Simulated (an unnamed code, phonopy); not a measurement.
## WC (Qusongite): B_T against temperature, fitted and tested on a withheld row

System: WC (Qusongite), 1 W and 1 C in the cell, space group P-6m2. Cell as run: a = 2.899, b = 2.899, c = 2.828 Å, angles 90.0, 90.0, 120.0°, 2 atoms. From the study “WC (Qusongite, P-6m2): a volume series of phonon spectra”.

Method: DFT PBEsol, scalar-relativistic, plane waves, PAW; PAW set soft_1 (unnamed code). Settings shared by all rows: cutoff 420 eV. The q-mesh is coarse, and the expansion can converge slowly with it.

Phonopy-qha, vinet fit of F(V) at each temperature; no electronic free energy.

Results; the value marked ? is withheld:

| temperature (K) | B_T (GPa) |
| --- | --- |
| 100 | 400.65 |
| 150 | 400.02 |
| 200 | 399.18 |
| 250 | 398.15 |
| 300 | 397.00 |
| 350 | 395.76 |
| 400 | 394.47 |
| 450 | 393.15 |
| 500 | 391.79 |
| 550 | 390.42 |
| 600 | ? |
| 650 | 387.63 |
| 700 | 386.21 |
| 750 | 384.79 |
| 800 | 383.36 |
| 850 | 381.92 |
| 900 | 380.48 |
| 950 | 379.03 |
| 1000 | 377.57 |
| 1050 | 376.11 |
| 1100 | 374.64 |
| 1150 | 373.17 |
| 1200 | 371.69 |
| 1250 | 370.21 |

Q: Fit the rows given and predict the B_T at temperature = 600 K.

**Law.** Once most modes are excited, both the growth of the volume and the vibrations' own part of the curvature go almost in proportion to T, so B_T is close to a straight line. Only rows from 300 K up are used. In symbols, B_T = c0 + c1 τ, τ = T/100 K, with B_T in GPa.

**Fit.** Least squares on 19 rows: the means are 7.84211 for τ and 383.653 for the value; the sums about the means are Sxx = 163.026 and Sxy = -462.217. So c1 = Sxy/Sxx = -2.8352 and c0 = 383.653 − c1 × 7.84211 = 405.887.

| temperature (K) | τ | computed | fit | computed − fit |
| --- | --- | --- | --- | --- |
| 300 | 3 | 397.00 | 397.381 | -0.381 |
| 350 | 3.5 | 395.76 | 395.964 | -0.204 |
| 400 | 4 | 394.47 | 394.546 | -0.076 |
| 450 | 4.5 | 393.15 | 393.129 | 0.021 |
| 500 | 5 | 391.79 | 391.711 | 0.079 |
| 550 | 5.5 | 390.42 | 390.293 | 0.127 |
| 650 | 6.5 | 387.63 | 387.458 | 0.172 |
| 700 | 7 | 386.21 | 386.041 | 0.169 |
| 750 | 7.5 | 384.79 | 384.623 | 0.167 |
| 800 | 8 | 383.36 | 383.205 | 0.155 |
| 850 | 8.5 | 381.92 | 381.788 | 0.132 |
| 900 | 9 | 380.48 | 380.370 | 0.110 |
| 950 | 9.5 | 379.03 | 378.953 | 0.077 |
| 1000 | 10 | 377.57 | 377.535 | 0.035 |
| 1050 | 10.5 | 376.11 | 376.117 | -0.007 |
| 1100 | 11 | 374.64 | 374.700 | -0.060 |
| 1150 | 11.5 | 373.17 | 373.282 | -0.112 |
| 1200 | 12 | 371.69 | 371.865 | -0.175 |
| 1250 | 12.5 | 370.21 | 370.447 | -0.237 |

The modulus falls by 2.84 GPa for each 100 K, 0.71 % of its value at 300 K.

**Prediction.** At temperature = 600 K, τ = 6, so the law predicts 388.876 GPa. The computed value is 389.03 GPa, 0.154 above the prediction (under 0.1 % of it). The row lies between fitted rows, so this is an interpolation. The miss is about equal to the rms residual of the fit, 0.156.

Wall times in the study that this comes from, which may hold more runs than are used here (unnamed code, PBEsol, WC, 2 atoms, cutoff 420 eV), all on 1 × NVIDIA GB200 (shared by up to 2 runs) with 18 threads of Arm Neoverse V2, shared host:

| run | k-mesh | q-mesh | runs | wall time |
| --- | --- | --- | --- | --- |
| SCF | 9×9×6 | – | 1 | 1.6 s |
| cell relaxation | 18×18×14 | – | 1 | 5.8 s |
| cell relaxation | 18×18×16 | – | 6 | 4.1 to 7.8 s each |
| DFPT phonons | 18×18×16 | 3×3×4 | 6 | 7.4 to 12 s each |

[Hosts, paths, dates, database ids (printed as entryN), source tags and the programs' standing remarks are cut or masked in the printed files.]

[A step with changed settings may run another functional than the one named; its input shows which.]

[Pressures of single members of a volume series are the stress at the run's cutoff; with an incomplete basis they can lie off −dE/dV of the same runs, and they are not shown converged.]
